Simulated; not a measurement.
# Electron–phonon renormalisation of the gap of CaC2, part 2 of 5

How does the gap of CaC2 change when the atoms vibrate? The cell was relaxed beforehand at this level; its volume lies 3.5 % under that of the starting entry.

DFT PBEsol, scalar-relativistic, plane waves, PAW; PAW set soft_1.

So far, gap on the ground-state mesh (eV): step 2 (tight relaxation) 1.06.

## 4. Linear response at Γ

The response to fields and displacements at Γ gives ε∞, the Born charges and the optical modes.

input.yaml reads:

```yaml
crystal:
  lattice:
    - [-1.9098667028, 1.9098667028, 3.1687664808]
    - [1.9098667028, -1.9098667028, 3.1687664808]
    - [1.9098667028, 1.9098667028, -3.1687664808]
  atoms:
    - { symbol: Ca, position: [0.0, 0.0, 0.0] }
    - { symbol: C, position: [0.5993556963, 0.5993556963, 0.0] }
    - { symbol: C, position: [0.4006443037, 0.4006443037, 0.0] }
kpoints:
  mp_grid: { grid: [10, 10, 10] }
hamiltonian:
  xc: pbesol
  pseudopotentials: { kind: paw, paw: { folder: soft_1 }, xc_functional: pbe }
scf:
  occupations: { method: fixed }
output:
  eigenvalues: true
phonons:
  method: dfpt
  dielectric: true
  rigid_motions: translations
```

On the command line:

```sh
dft run input.yaml --threads 4 --pin off --max-ram 10240MiB --backend cpu --events-out ev --progress --plain --runs-dir out
```

Numbers of over 12 decimals in the logs are rounded to 6 here.

The log of the run:

```text
[...]
Crystal: 3 atoms, lattice volume = 46.233 Å³
Basis set: ecut = 420 eV, 903 PW (Γ), exchange–correlation on 60×60×60 points (8 copies of the dense FFT grid, shifted against one another)
Bands: 13, of which v1, the nominal top of the filled ones, is band 9 counted from 1 (8 counted from 0)
Symmetry: 16 space group operations
k-points: 282 of 1000 (irreducible under 2 space group operations, time reversal used)
[...]
SCF iter   1: F=—  HF=-2287.877496 eV  |F-HF|=—  |Δ(HF+E_count)|=         —  Δρ=8.25e-2  dr2=2.68e0  ethr=3.10e-3  ⟨swp⟩=4.0  Hψ=20120  notcnv=0  defer=99
[...]
SCF iter   9: F=-2286.898168 eV  HF=-2286.898168 eV  |F-HF|=1.82e-12  |Δ(HF+E_count)|=  3.64e-11  Δρ=5.55e-8  dr2=8.30e-13  ethr=1.00e-12  ⟨swp⟩=8.6  Hψ=23509  notcnv=0
SCF 1 converged in 9 iterations: F = -2286.898168 eV  dr2 = 8.30e-13
[...]
DFPT response loops at Γ: preconditioner auto → none (the input reference at scf.mixing.eps_inf says where Resta's filter doesn't serve); β = 0.50; Broyden in place of MSR1
── the response to a field inside a basis, on 10×10×10 k-points: an SCF that follows is theirs, and a resumed run solves both again ──
Bands: 10, of which v1, the nominal top of the filled ones, is band 9 counted from 1 (8 counted from 0)
k-points: 99 of 1000
[...]
Eigensolver: Dense (99 Hₖ)
SCF iter   1: F=—  HF=-2286.897799 eV  |F-HF|=—  |Δ(HF+E_count)|=         —  Δρ=1.19e-4  dr2=1.02e-6  ethr=1.00e-1
[...]
SCF iter   3: F=-2286.897800 eV  HF=-2286.897800 eV  |F-HF|=1.66e-8  |Δ(HF+E_count)|=   5.01e-7  Δρ=1.49e-5  dr2=5.37e-8  ethr=1.29e-9
SCF 1 converged in 3 iterations: F = -2286.897800 eV  dr2 = 5.37e-8
[...]
SCF converged after 9 iterations
Free energy (F): -2286.898168 eV
[...]
Internal energy: -2286.898168 eV  (E = F + TS)
E sigma→0 (E₀):  -2286.898168 eV
Fermi energy:    5.207726 eV
[...]
--- Band table (eV; the first three rows and the last of 282) ---
  k-point 0: bands = [... 5 lower, 2.4027, 2.9883, 4.2560, 4.2560, 8.2957, 8.2957, 9.5499, 10.5008]
  k-point 1: bands = [... 5 lower, 2.3534, 2.8536, 4.0489, 4.1543, 8.0207, 8.7222, 9.8970, 10.7881]
  k-point 2: bands = [... 5 lower, 2.1867, 2.5744, 3.8621, 3.9434, 7.4172, 9.8326, 10.7632, 11.1475]
  k-point 281: bands = [... 5 lower, 0.5766, 3.5892, 3.5892, 5.1976, 8.3605, 11.2836, 11.6465, 11.9899]
--- Phonons (Γ-DFPT): 4 representative perturbations + reference, on 282 of 1000 k-points (Σ response iterations 12) ---
  k mesh reduced under 2 symmetry operations, with k and −k counted as one. Each operation leaves every solved perturbation unchanged. A smaller set is not considered because the run solves the response to a homogeneous field
  ASR residual: 6.757e-6 → 0.000e0 eV/Å²; symmetrization residual: 1.149e-6 eV/Å²
  ASR residual per site (eV/Å²): 6.76e-6 5.14e-6 5.14e-6
  Γ frequencies (cm⁻¹): 0.00 0.00 0.00 233.10 233.10 304.60 304.60 315.97 1861.60
  ε∞ (high-frequency dielectric tensor):
        3.794775    -0.000000    -0.000000
       -0.000000     3.794775     0.000000
       -0.000000     0.000000     4.972680
  ε⁰ (static dielectric tensor: ions relaxed, cell fixed):
       11.108825    -0.000000    -0.000000
       -0.000000    11.108825     0.000000
       -0.000000     0.000000     7.887636
  ε⁰ − ε∞ (ionic part):
        7.314050    -0.000000    -0.000000
       -0.000000     7.314050     0.000000
       -0.000000     0.000000     2.914956
  softest optical mode at Γ: 233.10 cm⁻¹; the repairs (sum rule, projections) moved no ω² at Γ by more than (0.59 cm⁻¹)²
  Born effective charges Z* (e; rows j = field, columns β = displacement):
    site 0:
         2.36821   -0.00000   -0.00000
        -0.00000    2.36821   -0.00000
        -0.00000   -0.00000    2.02658
    site 1:
        -1.18410   -0.00000    0.00000
         0.00000   -1.18410   -0.00000
        -0.00000    0.00000   -1.01329
    site 2:
        -1.18410    0.00000    0.00000
         0.00000   -1.18410    0.00000
         0.00000    0.00000   -1.01329
  Z* charge neutrality: 6.844e-4 e pre-enforcement
  solved inside a basis spanned on kpoints, on 10×10×10 k-points, its susceptibility summed on 10×10×14: ε∞ is read to err by 1.4e-2, Z* by 1.1e-2 e (field_mesh: kpoints solves on kpoints); Z* is corrected for what the basis lacks
  optical modes at Γ without the LO–TO term, one row a degenerate level:
      ω (cm⁻¹)  modes    IR ((D/Å)²/amu)
        233.10      2            17.2296
        304.60      2             0.0000
        315.97      1             6.3086
       1861.60      1             0.0000
  optical modes at Γ + LO–TO along q̂ = [1.0000, 0.0000, 0.0000]:
      ω (cm⁻¹)  modes    IR ((D/Å)²/amu)
        233.10      1             8.6148
        304.60      2             0.0000
        315.97      1             6.3086
        398.83      1             8.6148
       1861.60      1             0.0000
  optical modes at Γ + LO–TO along q̂ = [0.0000, 1.0000, 0.0000]:
      ω (cm⁻¹)  modes    IR ((D/Å)²/amu)
        233.10      1             8.6148
        304.60      2             0.0000
        315.97      1             6.3086
        398.83      1             8.6148
       1861.60      1             0.0000
  optical modes at Γ + LO–TO along q̂ = [0.0000, 0.0000, 1.0000]:
      ω (cm⁻¹)  modes    IR ((D/Å)²/amu)
        233.10      2            17.2296
        304.60      2             0.0000
        397.95      1             6.3086
       1861.60      1             0.0000
```

It took 47 s on 4 threads of Arm Neoverse V1, shared host; peak memory 0.88 GiB.

Numbers from this step:

- point group: 4/mmm

ε∞:

```
3.79 0.00 0.00
0.00 3.79 0.00
0.00 0.00 4.97
```

ε₀ (ions relaxed, fixed cell):

```
11.11  0.00  0.00
 0.00 11.11  0.00
 0.00  0.00  7.89
```

Born charge (rows field, columns displacement) (e), principal values of the symmetric part by kind of site:

```csv
atom,atoms with these values,low,middle,high,mean
Ca1,1,2.03,2.37,2.37,2.25
C2,2,-1.18,-1.18,-1.01,-1.13
```

In full for Ca1:

```
2.37 0.00 0.00
0.00 2.37 0.00
0.00 0.00 2.03
```

Transverse modes. Lines of the infrared spectrum (strongest = 100):

```csv
position (cm⁻¹),label,"IR intensity ((D/A)^2/amu), degenerate modes summed, relative"
233,Eu,100
305,Eg,0.0
316,A2u,37
1862,A1g,0.0
```

No LO-TO term; unit eigenvectors of the mass-weighted matrix. The modes at Γ (shares of kinetic energy by element, %):

```csv
mode,frequency (cm⁻¹),symmetry,Ca %,C %
1,0.0,-,63,37
2,0.0,-,63,37
3,0.0,-,63,37
4,233.1,Eu,37,63
5,233.1,Eu,37,63
6,304.6,Eg,0,100
7,304.6,Eg,0,100
8,316.0,A2u,37,63
9,1861.6,A1g,0,100
```

Displacements in mode 5 (233.1 cm⁻¹), the largest set to 1:
```
Ca1  0.00  0.60  0.00
C2   0.00 -1.00  0.00
C3   0.00 -1.00  0.00
```

Displacements in mode 9 (1861.6 cm⁻¹), the largest set to 1:
```
Ca1  0.00  0.00  0.00
C2   0.00  0.00  1.00
C3   0.00  0.00 -1.00
```

The ions raise the dielectric constant from 4.19 to 10.0, as means over the axes. At Γ itself the modes leave out the LO-TO term; with it the longitudinal polar modes lie above their transverse partners.

## 5. Phonons

input.yaml, the sections that differ from step 4:

```yaml
kpoints:
  mp_grid: { grid: [12, 12, 12] }
phonons:
  method: dfpt
  qmesh: [3, 3, 3]
  temperatures: { t_max: 1000, t_step: 50 }
  qpath:
    path:
      - [[0.0, 0.0, 0.0], [0.0, 0.0, 0.5], [0.25, 0.25, 0.25], [0.0, 0.5, 0.0], [0.0, 0.0, 0.0], [0.5, 0.5, -0.5], [0.34081669, 0.65918331, -0.34081669]]
      - [[-0.34081669, 0.34081669, 0.34081669], [0.0, 0.0, 0.0]]
      - [[0.0, 0.0, 0.5], [-0.18163337, 0.18163337, 0.5]]
      - [[0.5, 0.5, -0.18163337], [0.5, 0.5, -0.5]]
    npoints: 10
# crystal, hamiltonian, scf, output: as in step 4
```

The log of the run:

```text
Warning: phonons: the dynamical matrix that this run interpolates holds no multipole term above the dipole-dipole one, and a site of this crystal is no centre of inversion, so its interpolated transverse optical and acoustic branches and sound speeds can stay off near Gamma, and the density of states and the thermodynamics with them. What a run solves at a wave vector of phonons.qpoints, Gamma apart, where the deck admits one, is free of this, and under fd what a larger phonons.supercell samples
[...]
Crystal: 3 atoms, lattice volume = 46.233 Å³
Basis set: ecut = 420 eV, 903 PW (Γ), exchange–correlation on 60×60×60 points (8 copies of the dense FFT grid, shifted against one another)
Bands: 13, of which v1, the nominal top of the filled ones, is band 9 counted from 1 (8 counted from 0)
Symmetry: 16 space group operations
k-points: 163 of 1728
[...]
SCF iter   1: F=—  HF=-2287.877509 eV  |F-HF|=—  |Δ(HF+E_count)|=         —  Δρ=8.25e-2  dr2=2.68e0  ethr=3.10e-3  ⟨swp⟩=4.0  Hψ=11592  notcnv=0  defer=62
[...]
SCF iter   9: F=-2286.898173 eV  HF=-2286.898173 eV  |F-HF|=9.09e-13  |Δ(HF+E_count)|=  3.64e-11  Δρ=5.66e-8  dr2=8.58e-13  ethr=1.00e-12  ⟨swp⟩=8.5  Hψ=13528  notcnv=0
SCF 1 converged in 9 iterations: F = -2286.898173 eV  dr2 = 8.58e-13
[...]
k-points: 476 of 1728 (irreducible under 2 space group operations, time reversal used)
[...]
SCF iter   4: F=-2286.898173 eV  HF=-2286.898173 eV  |F-HF|=2.91e-11  |Δ(HF+E_count)|=  3.00e-11  Δρ=3.34e-7  dr2=4.14e-11  ethr=1.00e-12  ⟨swp⟩=4.6  Hψ=25498  notcnv=0
SCF 2 converged in 4 iterations: F = -2286.898173 eV  dr2 = 4.14e-11
[...]
DFPT response loops at q = (0, 0.333333, 0) (fractional): preconditioner auto → Resta (q_TF=auto, 2.331 Å⁻¹)  ε∞=7.5 (no band partly filled); β = 1.00, the filter's whole step (`scf.mixing.beta` (0.50) is not read by the response loops at its default; to damp them type it under 1.00, their step now; it binds the ground state too); Broyden in place of MSR1
[...]
SCF converged after 9 iterations
Free energy (F): -2286.898173 eV
[...]
Internal energy: -2286.898173 eV  (E = F + TS)
E sigma→0 (E₀):  -2286.898173 eV
Fermi energy:    5.208081 eV
[...]
--- Band table (eV; the first three rows and the last of 163) ---
  k-point 0: bands = [... 5 lower, 2.4027, 2.9883, 4.2560, 4.2560, 8.2957, 8.2957, 9.5499, 10.5008]
  k-point 1: bands = [... 5 lower, 2.3700, 2.8918, 4.0999, 4.1832, 8.0996, 8.5956, 9.7945, 10.7229]
  k-point 2: bands = [... 5 lower, 2.2494, 2.6707, 3.8902, 4.0159, 7.6317, 9.4061, 10.4387, 11.0296]
  k-point 162: bands = [... 5 lower, 0.5766, 3.5892, 3.5892, 5.1976, 8.3605, 11.2836, 11.6465, 11.9899]
--- Phonons (Γ-DFPT): 4 representative perturbations + reference (Σ response iterations 13) ---
  ASR residual: 2.041e-5 → 0.000e0 eV/Å²; symmetrization residual: 3.225e-7 eV/Å²
  ASR residual per site (eV/Å²): 5.57e-6 2.04e-5 2.04e-5
  Γ frequencies (cm⁻¹): 0.00 0.00 0.00 233.10 233.10 304.61 304.61 315.97 1861.60
  Unit cell's response to a homogeneous field, on a k mesh of 12×12×12: 2 representative field directions (Σ response iterations 15)
  ε∞ (high-frequency dielectric tensor):
        3.794927     0.000000     0.000000
        0.000000     3.794927     0.000000
        0.000000     0.000000     4.972691
  ε⁰ (static dielectric tensor): not given — the deck does not say what the cell's rigid motions are, and on a molecule in a box or a wire the rigid rotations would enter the sum over the modes at Γ. For a crystal or a slab, whose only rigid motions are the translations, set phonons.rigid_motions: translations.
  Born effective charges Z* (e; rows j = field, columns β = displacement):
    site 0:
         2.36844    0.00000   -0.00000
        -0.00000    2.36844    0.00000
         0.00000    0.00000    2.02669
    site 1:
        -1.18422    0.00000    0.00000
         0.00000   -1.18422   -0.00000
         0.00000    0.00000   -1.01335
    site 2:
        -1.18422    0.00000   -0.00000
        -0.00000   -1.18422    0.00000
         0.00000    0.00000   -1.01335
  Z* charge neutrality: 2.264e-5 e pre-enforcement
  k-mesh period / interband length: 50.0 Å / 1.74 Å = 28.69 at k = (0.0000, 0.0000, -0.5000), direct gap 2.171 eV — 14 or more, which is no proof of convergence
  optical modes at Γ without the LO–TO term, one row a degenerate level:
      ω (cm⁻¹)  modes    IR ((D/Å)²/amu)
        233.10      2            17.2330
        304.61      2             0.0000
        315.97      1             6.3093
       1861.60      1             0.0000
  optical modes at Γ + LO–TO along q̂ = [1.0000, 0.0000, 0.0000]:
      ω (cm⁻¹)  modes    IR ((D/Å)²/amu)
        233.10      1             8.6165
        304.61      2             0.0000
        315.97      1             6.3093
        398.85      1             8.6165
       1861.60      1             0.0000
  optical modes at Γ + LO–TO along q̂ = [0.0000, 1.0000, 0.0000]:
      ω (cm⁻¹)  modes    IR ((D/Å)²/amu)
        233.10      1             8.6165
        304.61      2             0.0000
        315.97      1             6.3093
        398.85      1             8.6165
       1861.60      1             0.0000
  optical modes at Γ + LO–TO along q̂ = [0.0000, 0.0000, 1.0000]:
      ω (cm⁻¹)  modes    IR ((D/Å)²/amu)
        233.10      2            17.2330
        304.61      2             0.0000
        397.96      1             6.3093
       1861.60      1             0.0000
--- Phonons (arbitrary-q DFPT): 6 irreducible q on the 3×3×3 mesh ---
  q = [0.0000, 0.0000, 0.0000] (star 1, of the zone-centre solve; hermiticity 8.28e-9, symmetrization 7.00e-16): -0.00 -0.00 0.00 233.10 233.10 304.61 304.61 315.97 1861.60
  q = [0.0000, 0.0000, 0.3333] (star 4, 4 solved perturbations in 2892 linear systems a pass and spin channel, the states on 936 of 1728 k-point pairs; hermiticity 1.60e-8, symmetrization 4.38e-15): -44.65 129.53 165.51 204.98 241.40 313.12 318.65 333.55 1864.05
  q = [0.0000, 0.3333, 0.0000] (star 8, 6 solved perturbations on 936 of 1728 k-point pairs; hermiticity 1.56e-8, symmetrization 9.57e-13): 115.51 154.59 165.14 227.13 266.37 272.68 293.40 364.17 1863.10
[...]
sum rule: each row above includes the acoustic sum rule's correction from the zone centre's row sums; it moved no ω² by more than (0.68 cm⁻¹)²
  mesh force constants: q→R imaginary residual 0.00e0; ASR residual 2.041e-5 → 0.000e0 eV/Å²; symmetrization residual 1.421e-14 eV/Å²
  interpolated dispersion: 95 rows × 9 modes
  density of states and harmonic sums: on the 21×21×24 q-mesh, interpolated from the force constants of a 3×3×3 supercell (with the dipole–dipole term)
  largest difference from the sums on the solved wave vectors: F 2.30e-2 eV, S 3.33e-5 and C_V 1.01e-5 eV/K
  zero-point energy: 0.224656 eV/cell   skipped modes (ω ≤ 0): 403, of them read as no rigid motion or as one in doubt: 400 (1.409e-1 modes/cell left out, lowest -108.05 cm⁻¹)   left out of the sums: 1.57e-2 of the cell's modes: C_V's classical limit lies that fraction below 3 k_B per atom; for a crystal, a wire or a layer, F and S can be off by more, and a phonons.interpolated_qmesh denser along its periods is the remedy for the sampling
```

Elapsed: 5.8 min, on 4 threads; peak memory 2.7 GiB.

Numbers from this step:

- VBM k: 0.4167, 0.4167, -0.4167
- ε static absent: rigid_motions_undeclared
- lowest on path: -108.0 cm⁻¹
- zero point energy: 0.2247 eV/cell
- unstable on mesh: yes
- share imaginary: 0.016
- highest frequency: 1870 cm⁻¹
- mean frequency: 409.2 cm⁻¹
- phonon gap: 397.3, 1862 cm⁻¹, widest gap in the spectrum
- gap on the ground-state mesh: 1.055 eV

LO-TO term included. Phonon branches along the path, in cm⁻¹:

```csv
point,branch 1,branch 2,branch 3,branch 4,branch 5,branch 6,branch 7,branch 8,branch 9
Γ,0,0,0,233,305,305,316,399,1862
halfway,-37,100,179,231,242,319,324,344,1863
X,-108,77,153,174,241,309,318,343,1866
halfway,-62,149,149,184,234,307,311,331,1865
P,116,116,208,208,211,285,316,316,1864
halfway,146,146,193,203,255,276,311,320,1864
N,145,176,198,232,246,256,322,330,1864
halfway,85,122,136,228,280,280,292,378,1863
Γ,0,0,0,233,292,305,305,398,1862
halfway,63,63,216,216,230,273,273,316,1866
M,89,89,103,103,134,282,282,325,1870
halfway,74,109,137,138,174,275,286,324,1869
S,46,138,196,211,225,254,294,324,1868
jump to S0,46,138,196,211,225,254,294,324,1868
halfway,-36,95,175,222,281,288,323,371,1863
Γ,0,0,0,233,305,305,316,399,1862
jump to X,-108,77,153,174,241,309,318,343,1866
halfway,-96,78,163,173,246,306,319,336,1866
R,-56,80,166,184,253,300,315,321,1867
jump to G,-56,80,166,184,253,300,315,321,1867
halfway,85,92,126,161,225,270,289,324,1869
M,89,89,103,103,134,282,282,325,1870
```

The phonon branches as a text plot (rows in cm⁻¹; labels by their first letter):

```
   1829 |********************************************************
   1746 |
   1664 |
   1582 |
   1499 |
   1417 |
   1334 |
   1252 |
   1169 |
   1087 |
   1005 |
    922 |
    840 |
    757 |
    675 |
    593 |
    510 |
    428 |**                      ****                ***
    345 |************************  * *** ************************
    263 |********************************************************
    180 |   ********************      ***** *********   *********
     98 | ********** ****    ******  ***********  ***** *********
     16 |**         *            *****        ****   ***    *
    -67 |  *********                              ****  ****
         Γ       X   P      N      Γ       M  S|S      Γ|XR|G   M
```

The phonon density of states has structure finer than the step of the table below, so its rows give means over 50 cm⁻¹, whole bins alone (the curve runs from -110 to 1870 cm⁻¹). Peaks (cm⁻¹: height): 190.0: 0.0298, 250.0: 0.0355, 310.0: 0.0474.

Tetrahedra on 21 21 24, mean over bins of 20 cm⁻¹. The phonon density of states by wavenumber; means over each step:

```csv
wavenumber (cm⁻¹),phonon density of states (1/cm⁻¹/cell)
-50,0.00129
0,0.00198
50,0.00622
100,0.0159
150,0.0250
200,0.0253
250,0.0306
300,0.0381
350,0.0137
400,0.00149
450,0
```

(Continued in part 3 of 5.)

[Launcher and loader lines and one remark on files are left out of these logs.]

[Logs are printed without paths, hosts, clocks, repeated set-up lines and the standing remarks that a program may print on its own settings, such as how far it seeks lower states.]

[Hosts, paths, dates, database ids (printed as entryN), source tags and the programs' standing remarks are cut or masked in the printed files.]
